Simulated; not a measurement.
## MgO (Fm-3m): V_O, q = 0

Aim: the structure, spin and electronic states of V_O in MgO (Fm-3m) with charge 0. The model is a cell of 54 host atoms with 1 O taken out.

Method: plane-wave PAW DFT, r2SCAN; relaxation and single points of a defect supercell.

## 1. Starting point

The cell holds 53 atoms: 27 Mg and 26 O. Its edges and angles: a = 8.919 Å, b = 8.919 Å, c = 8.919 Å, α = 60.0°, β = 60.0°, γ = 60.0°. It derives from MgO (space group Fm-3m). Nearest the centre at fractional (0.500, 0.500, 0.500): Mg46 at 2.10 Å, Mg50 at 2.10 Å, Mg34 at 2.10 Å, Mg28 at 2.10 Å, Mg44 at 2.10 Å, Mg32 at 2.10 Å, O26 at 2.97 Å, O24 at 2.97 Å.

Structure file:

```xyz
53
Lattice="0.0000 6.3066 6.3066 6.3066 0.0000 6.3066 6.3066 6.3066 0.0000" Properties=species:S:1:pos:R:3 pbc="T T T"
Mg    0.0000    0.0000    0.0000
O     2.1022    2.1022    2.1022
Mg    2.1022    2.1022    0.0000
O     4.2044    4.2044    2.1022
Mg    4.2044    4.2044    0.0000
O     6.3066    6.3066    2.1022
Mg    2.1022    0.0000    2.1022
O     4.2044    2.1022    4.2044
Mg    4.2044    2.1022    2.1022
O     6.3066    4.2044    4.2044
Mg    6.3066    4.2044    2.1022
O     8.4088    6.3066    4.2044
Mg    4.2044    0.0000    4.2044
O     6.3066    2.1022    6.3066
Mg    6.3066    2.1022    4.2044
O     8.4088    4.2044    6.3066
Mg    8.4088    4.2044    4.2044
O    10.5110    6.3066    6.3066
Mg    0.0000    2.1022    2.1022
O     2.1022    4.2044    4.2044
Mg    2.1022    4.2044    2.1022
O     4.2044    6.3066    4.2044
Mg    4.2044    6.3066    2.1022
O     6.3066    8.4088    4.2044
Mg    2.1022    2.1022    4.2044
O     4.2044    4.2044    6.3066
Mg    4.2044    4.2044    4.2044
Mg    6.3066    6.3066    4.2044
O     8.4088    8.4088    6.3066
Mg    4.2044    2.1022    6.3066
O     6.3066    4.2044    8.4088
Mg    6.3066    4.2044    6.3066
O     8.4088    6.3066    8.4088
Mg    8.4088    6.3066    6.3066
O    10.5110    8.4088    8.4088
Mg    0.0000    4.2044    4.2044
O     2.1022    6.3066    6.3066
Mg    2.1022    6.3066    4.2044
O     4.2044    8.4088    6.3066
Mg    4.2044    8.4088    4.2044
O     6.3066   10.5110    6.3066
Mg    2.1022    4.2044    6.3066
O     4.2044    6.3066    8.4088
Mg    4.2044    6.3066    6.3066
O     6.3066    8.4088    8.4088
Mg    6.3066    8.4088    6.3066
O     8.4088   10.5110    8.4088
Mg    4.2044    4.2044    8.4088
O     6.3066    6.3066   10.5110
Mg    6.3066    6.3066    8.4088
O     8.4088    8.4088   10.5110
Mg    8.4088    8.4088    8.4088
O    10.5110   10.5110   10.5110
```

The host's dielectric constants go in as inputs: 3.23 for the electrons alone, 10.09 with the ions, from a response run on this crystal (DFPT, PBEsol) at that run's own cell.

The cell's shortest repeat is 8.9 Å.

## 2. Geometry, r2SCAN

Random displacements of about 0.05 Å break the site symmetry at the start, so that the relaxation can reach a distorted minimum if there is one. Forces are taken at one point at (¼, ¼, ¼).

File q0.relax/input.yaml:

```yaml
crystal:
  lattice:
    - [0.0, 2.10219755, 2.10219755]
    - [2.10219755, 0.0, 2.10219755]
    - [2.10219755, 2.10219755, 0.0]
  atoms:
    - { symbol: Mg, position: [0.0, 0.0, 0.0] }
    - { symbol: O, position: [0.5, 0.5, 0.5] }
  supercell: [3, 3, 3]
  defects: [{ vacancy: 27 }]
basis:
  ecutwfc: 500
  xc_grid: 2
hamiltonian:
  xc: r2scan
kpoints:
  mp_grid: { grid: [1, 1, 1], shift: [0.25, 0.25, 0.25] }
scf:
  occupations: { method: fixed }
  max_iter: 60
output:
  forces: true
  charged_corrections: { epsilon: 3.23, static_epsilon: 10.09 }
relax:
  f_tol: 0.02
  max_steps: 80
  random_displacement: { amplitude: 0.05, seed: 4053 }
checkpoint:
  write: "../q0.relax.run"
  compress: false
  write_wavefunctions: true
  write_every: 100000
```

Run with:

```bash
dft run input.yaml --threads 4 --pin off --max-ram 7536MiB --backend cpu --events-out ev --progress --plain --runs-dir out
```

Numbers of over 12 decimals in the logs are rounded to 6 here.

The program printed:

```text
[... repeated set-up lines and file paths are left out, and long positions are rounded to six places ...]
Engine: dft, aarch64-unknown-linux-gnu
Pseudopotentials: kind: paw
Pseudopotential: Mg, paw, valence charge 10, recommended cutoff 500 eV (meta_gga), Mg.paw
Pseudopotential: O, paw, valence charge 6, recommended cutoff 500 eV (meta_gga), O.paw
Functional definition: r2SCAN
  parameter k0 = 0.174
  parameter k1 = 0.065
  parameter a1 = 4.9479
  exchange = r2scan_x(k0 = k0, k1 = k1, a1 = a1)
  correlation = r2scan_c
Crystal: 53 atoms, lattice volume = 501.666 Å³
Basis set: ecut = 500 eV, 12675 PW (Γ), exchange–correlation on 144×144×144 points (8 copies of the dense FFT grid, shifted against one another)
Bands: 266, of which v1, the nominal top of the filled ones, is band 213 counted from 1 (212 counted from 0)
Symmetry: 1 space group operations
k-points: 1
Non-local potential: Mg, projectors of the file, l = 0: 3, l = 1: 2, l = 2: 1
Non-local potential: O, projectors of the file, l = 0: 2, l = 1: 2, l = 2: 1
PAW form: soft (Blöchl's): semilocal exchange-correlation on the pseudo side does not see the compensation charge
PAW frozen core: Mg, regenerated for the run's functional (the file was generated under x = pbe(κ = 0.804, μ = 0.219515), c = pbe(β = 0.066725))
PAW frozen core: O, regenerated for the run's functional (the file was generated under x = pbe(κ = 0.804, μ = 0.219515), c = pbe(β = 0.066725))
PAW one-centre angular grid: Mg, 302 points (default); XC on 224 Gauss nodes
PAW one-centre angular grid: O, 302 points (default); XC on 160 Gauss nodes
Initial density: superposition of atomic densities (neutral atoms: chi_scale 0, normalization atom), corrected by the library's trained network
Initial wavefunctions: pseudopotential atomic-orbital guess
Functional: x = r2scan, c = r2scan; τ floored in thin density (d = 2e-4 eV/Å³)
SCF iter   1: F=—  HF=-66877.994388 eV  |F-HF|=—  |Δ(HF+E_count)|=         —  Δρ=1.04e-2  dr2=3.62e-1  dr2_τ=1.93e0  ethr=1.77e-3  ⟨swp⟩=5.0  Hψ=777  notcnv=0  defer=51
preconditioner: auto → Resta (q_TF=auto, 2.655 Å⁻¹)  ε∞=2.9  [insulator: Δε(μ)=3.691 eV  Ē_g=17.315 eV  n_scr=168 (ndim 8)  ℏωp=24.0 eV  f_vac=0.000  ε∞_Penn≈2.9]
SCF iter   2: F=—  HF=-66880.263031 eV  |F-HF|=—  |Δ(HF+E_count)|=    2.27e0  Δρ=5.66e-3  dr2=1.17e-1  dr2_τ=5.57e-3  ethr=8.50e-5  ⟨swp⟩=3.0  Hψ=476  notcnv=0  defer=51
SCF iter   3: F=—  HF=-66880.256134 eV  |F-HF|=—  |Δ(HF+E_count)|=   6.90e-3  Δρ=2.00e-3  dr2=9.23e-3  dr2_τ=1.57e-3  ethr=2.74e-5  ⟨swp⟩=3.0  Hψ=318  notcnv=0  defer=51
SCF iter   4: F=—  HF=-66880.256045 eV  |F-HF|=—  |Δ(HF+E_count)|=   8.98e-5  Δρ=6.61e-4  dr2=2.27e-3  dr2_τ=3.35e-4  ethr=2.17e-6  ⟨swp⟩=2.0  Hψ=373  notcnv=0  defer=51
SCF iter   5: F=—  HF=-66880.255661 eV  |F-HF|=—  |Δ(HF+E_count)|=   3.84e-4  Δρ=2.41e-4  dr2=3.45e-4  dr2_τ=5.77e-6  ethr=5.33e-7  ⟨swp⟩=2.0  Hψ=320  notcnv=0  defer=51
SCF iter   6: F=—  HF=-66880.255622 eV  |F-HF|=—  |Δ(HF+E_count)|=   3.91e-5  Δρ=9.18e-5  dr2=3.22e-5  dr2_τ=2.91e-6  ethr=8.10e-8  ⟨swp⟩=2.0  Hψ=321  notcnv=0  defer=51
SCF iter   7: F=-66880.255617 eV  HF=-66880.255617 eV  |F-HF|=3.14e-7  |Δ(HF+E_count)|=   5.09e-6  Δρ=1.29e-5  dr2=7.77e-7  dr2_τ=4.86e-8  ethr=2.35e-9  ⟨swp⟩=4.0  Hψ=786  notcnv=0
SCF 1 converged in 7 iterations: F = -66880.255617 eV  dr2 = 7.77e-7
  greatest PAW one-centre occupation: 1.000 electrons in one spin orbital (limit 2), on the Mg atom at site 39 (counted from 0), in its partial waves of l = 0
relax step   1: F+E_penalty+E_count = -66880.25561660 eV  Δ(F+E_penalty+E_count) = +0.000e0 eV  max|allowed force component| = 9.079e-1 eV/Å  Δτ_max = 0.0000 Å  (7 SCF iters, dr2 threshold 1.00e-5 eV, accepted)
[... the SCF cycles and remarks between the steps are left out from here to the last step ...]
relax step   2: F+E_penalty+E_count = -66880.71682892 eV  Δ(F+E_penalty+E_count) = -4.612e-1 eV  max|allowed force component| = 5.085e-1 eV/Å  Δτ_max = 0.0407 Å  (5 SCF iters, dr2 threshold 5.15e-5 eV, accepted)
relax step   3: F+E_penalty+E_count = -66880.99573327 eV  Δ(F+E_penalty+E_count) = -2.789e-1 eV  max|allowed force component| = 1.544e-2 eV/Å  Δτ_max = 0.0481 Å  (6 SCF iters, dr2 threshold 1.62e-5 eV, accepted)
iter 1 solved again at ethr=3.69e-10 eV; its pass at ethr=3.10e-3 eV (dr2=1.57e-6 eV) is discarded
SCF iter   1: F=—  HF=-66880.995734 eV  |F-HF|=—  |Δ(HF+E_count)|=         —  Δρ=2.37e-5  dr2=1.58e-6  dr2_τ=2.70e-7  ethr=3.69e-10  ⟨swp⟩=1.0  Hψ=669  notcnv=0  defer=49
SCF iter   2: F=—  HF=-66880.995734 eV  |F-HF|=—  |Δ(HF+E_count)|=   2.14e-7  Δρ=9.39e-6  dr2=2.06e-7  dr2_τ=4.59e-8  ethr=3.69e-10  ⟨swp⟩=2.0  Hψ=322  notcnv=0  defer=49
SCF iter   3: F=-66880.995734 eV  HF=-66880.995734 eV  |F-HF|=4.17e-8  |Δ(HF+E_count)|=   1.61e-7  Δρ=3.98e-6  dr2=4.51e-8  dr2_τ=5.94e-9  ethr=2.35e-11  ⟨swp⟩=3.0  Hψ=696  notcnv=0
SCF 4 converged in 3 iterations: F = -66880.995734 eV  dr2 = 4.51e-8
relax step   4: F+E_penalty+E_count = -66880.99573392 eV  Δ(F+E_penalty+E_count) = -6.497e-7 eV  max|allowed force component| = 1.541e-2 eV/Å  Δτ_max = 0.0000 Å  (3 SCF iters, accepted)
NSCF: frozen V_eff on 1 k-points
the band table was solved once a step of the walk had ended and its energy, with any forces and stress, was formed, with the checks that follow a solve (1089 applications of the Hamiltonian). They found nothing against the state; [...]
iter 1 solved again at ethr=1.06e-11 eV; its pass at ethr=3.10e-3 eV (dr2=4.50e-8 eV) is discarded
SCF iter   1: F=—  HF=-66880.995734 eV  |F-HF|=—  |Δ(HF+E_count)|=         —  Δρ=3.98e-6  dr2=4.51e-8  dr2_τ=5.95e-9  ethr=1.06e-11  ⟨swp⟩=1.0  Hψ=738  notcnv=0
SCF iter   2: F=-66880.995734 eV  HF=-66880.995734 eV  |F-HF|=1.64e-8  |Δ(HF+E_count)|=   3.16e-8  Δρ=2.27e-6  dr2=1.63e-8  dr2_τ=1.27e-9  ethr=1.06e-11  ⟨swp⟩=3.0  Hψ=588  notcnv=0
SCF 5 converged in 2 iterations: F = -66880.995734 eV  dr2 = 1.63e-8
NSCF: frozen V_eff on 1 k-points
the band table was solved once a step of the walk had ended and its energy, with any forces and stress, was formed, with the checks that follow a solve (788 applications of the Hamiltonian). They found nothing against the state; [...]
SCF converged after 2 iterations
Free energy (F): -66880.995734 eV
Harris-Foulkes:  -66880.995734 eV  (|F-HF|=1.64e-8)
Internal energy: -66880.995734 eV  (E = F + TS)
E sigma→0 (E₀):  -66880.995734 eV
Fermi energy:    10.283610 eV
--- Per-component energies (eV) ---
  E_band       = -8465.727433
  E_kinetic    = 6755.164299
  E_local      = -43577.176536  (includes V_loc(G=0)·N_el)
  E_nonlocal   = 3802.334910
  E_hartree    = 15163.845304
  E_xc         = -2713.175664
  E_vxc        = -3915.690346  (∫ρ·V_xc dr)
  E_paw        = -12152.246186  (= ΣΔE_a)
  E_vpaw       = -2111.136583  (= ΣTr[D̂ρ^β])
  E_aug_tail   = 0.026857  (compensation charges beyond the density's cutoff)
  E_vtau       = 253.059090  (kinetic-family band-sum trace: ∫τ·v_τ [+ j·A + Jᵃ·Aᵃ] dr)
  E_ewald      = -34158.230633
  E_core_change = -1.538084  (= ΣΔE_core)
  E_smearing   = -0.000000  (= −TS)
  E_closure    = 0.000000  (closes the sum)
  Σ components = -66880.995734   (vs F -66880.995734, Δ=0.00e0)
--- Forces (eV/Å), atoms counted from 1 ---
  atom   1  Mg    -0.00047207     0.00369405    -0.00175006
  atom   2  O     -0.00042321    -0.00543127    -0.00068430
  [... 9 atoms left out ...]
  atom  12  O     -0.00073171    -0.00556979    -0.00254487
  [... 3 atoms left out ...]
  atom  16  O     -0.00570224    -0.00328359     0.00061308
  [... 11 atoms left out ...]
  atom  28  Mg    -0.00792960     0.00084394    -0.00241832
  atom  29  O     -0.00775232    -0.00580907    -0.00335629
  [... 1 atom left out ...]
  atom  31  O      0.00303404     0.00310454    -0.00242644
  atom  32  Mg     0.00734377     0.00689206    -0.00410301
  [... 1 atom left out ...]
  atom  34  Mg    -0.01592596     0.00713089     0.00829263
  [... 9 atoms left out ...]
  atom  44  Mg    -0.00563923    -0.00191248     0.00353160
  [... 1 atom left out ...]
  atom  46  Mg     0.00160410    -0.01247435    -0.00595497
  [... 3 atoms left out ...]
  atom  50  Mg     0.00767515     0.00569821    -0.00148505
  [... 3 atoms left out ...]
  max |Σ_I F_I| component: 2.77e-2 eV/Å
--- Band table (eV) ---
  k-point 0: bands = ["-67.3002", "-67.2876", "-67.2850", "-67.2836", [... 258 left out ...] "21.0434", "21.1655", "21.3418", "21.3430"]
--- Relaxed structure (4 steps of the walk, 4 accepted, 0 SCFs on fresh bases) ---
  F+E_penalty+E_count = -66880.99573392 eV   max|allowed force component| = 1.541e-2 eV/Å
  atoms:
    - { symbol: Mg, position: [-2.959950421254375e-5, 6.448532052372038e-5, 0.000437] }
    - { symbol: O, position: [0.166671, 0.166531, 0.167131] }
    [... 9 atoms left out ...]
    - { symbol: O, position: [0.165926, 0.500040, 0.834635] }
    [... 3 atoms left out ...]
    - { symbol: O, position: [0.165849, 0.834115, 0.500534] }
    [... 11 atoms left out ...]
    - { symbol: Mg, position: [0.332047, 0.332164, 0.668381] }
    - { symbol: O, position: [0.500023, 0.500178, 0.834685] }
    [... 1 atom left out ...]
    - { symbol: O, position: [0.500027, 0.834137, 0.166262] }
    - { symbol: Mg, position: [0.332085, 0.667851, 0.332424] }
    [... 1 atom left out ...]
    - { symbol: Mg, position: [0.331925, 0.668136, 0.668568] }
    [... 9 atoms left out ...]
    - { symbol: Mg, position: [0.667820, 0.331967, 0.332691] }
    [... 1 atom left out ...]
    - { symbol: Mg, position: [0.668102, 0.332147, 0.668562] }
    [... 3 atoms left out ...]
    - { symbol: Mg, position: [0.667954, 0.667925, 0.332559] }
    [... 3 atoms left out ...]
```

Wall time 78 s (4 threads of Arm Neoverse N1, shared host); peak memory 1.4 GiB.

The steps of the relaxation:

```csv
step,energy less that of the first step (eV),largest force component (eV/Å)
1,0.0000,0.9079
2,-0.4612,0.5085
3,-0.7401,0.0154
4,-0.7401,0.0154
```

The atoms that moved most (Å, from the sites as typed, ahead of the random displacement, the mean shift of all atoms taken out):

```csv
atom,dx,dy,dz,length
Mg34,0.018,0.000,0.000,0.018
Mg46,0.001,0.018,0.002,0.018
Mg32,-0.001,-0.017,0.000,0.017
Mg50,0.000,0.000,0.016,0.016
Mg44,-0.016,0.000,-0.001,0.016
Mg28,0.000,-0.001,-0.016,0.016
O29,0.006,0.005,0.001,0.009
O39,-0.005,0.006,0.000,0.008
```

The largest force component ends at 0.0154 eV/Å, within the tolerance of 0.02 eV/Å. The energy fell by 0.74 eV, counted from the randomly displaced start.

The atoms nearest to the centre after the run:

```csv
atom,distance (Å)
Mg44,2.115
Mg32,2.116
Mg28,2.118
Mg50,2.118
Mg46,2.123
Mg34,2.123
O26,2.976
O10,2.978
O22,2.978
O31,2.978
O43,2.978
O16,2.980
O24,2.980
O39,2.981
O33,2.982
O12,2.982
```

(Continued in part 2 of 2.)

[Logs are printed without paths, hosts, clocks, repeated set-up lines and the standing remarks that a program may print on its own settings, such as how far it seeks lower states.]

[Hosts, paths, dates, database ids (printed as entryN), source tags and the programs' standing remarks are cut or masked in the printed files.]

[A defect's name tells the site on which it was built; relaxed atoms can leave that site.]

[For some hosts the program warned that the k-mesh of the response run may be too coarse for force constants and the static dielectric constant; such warnings are not shown here.]
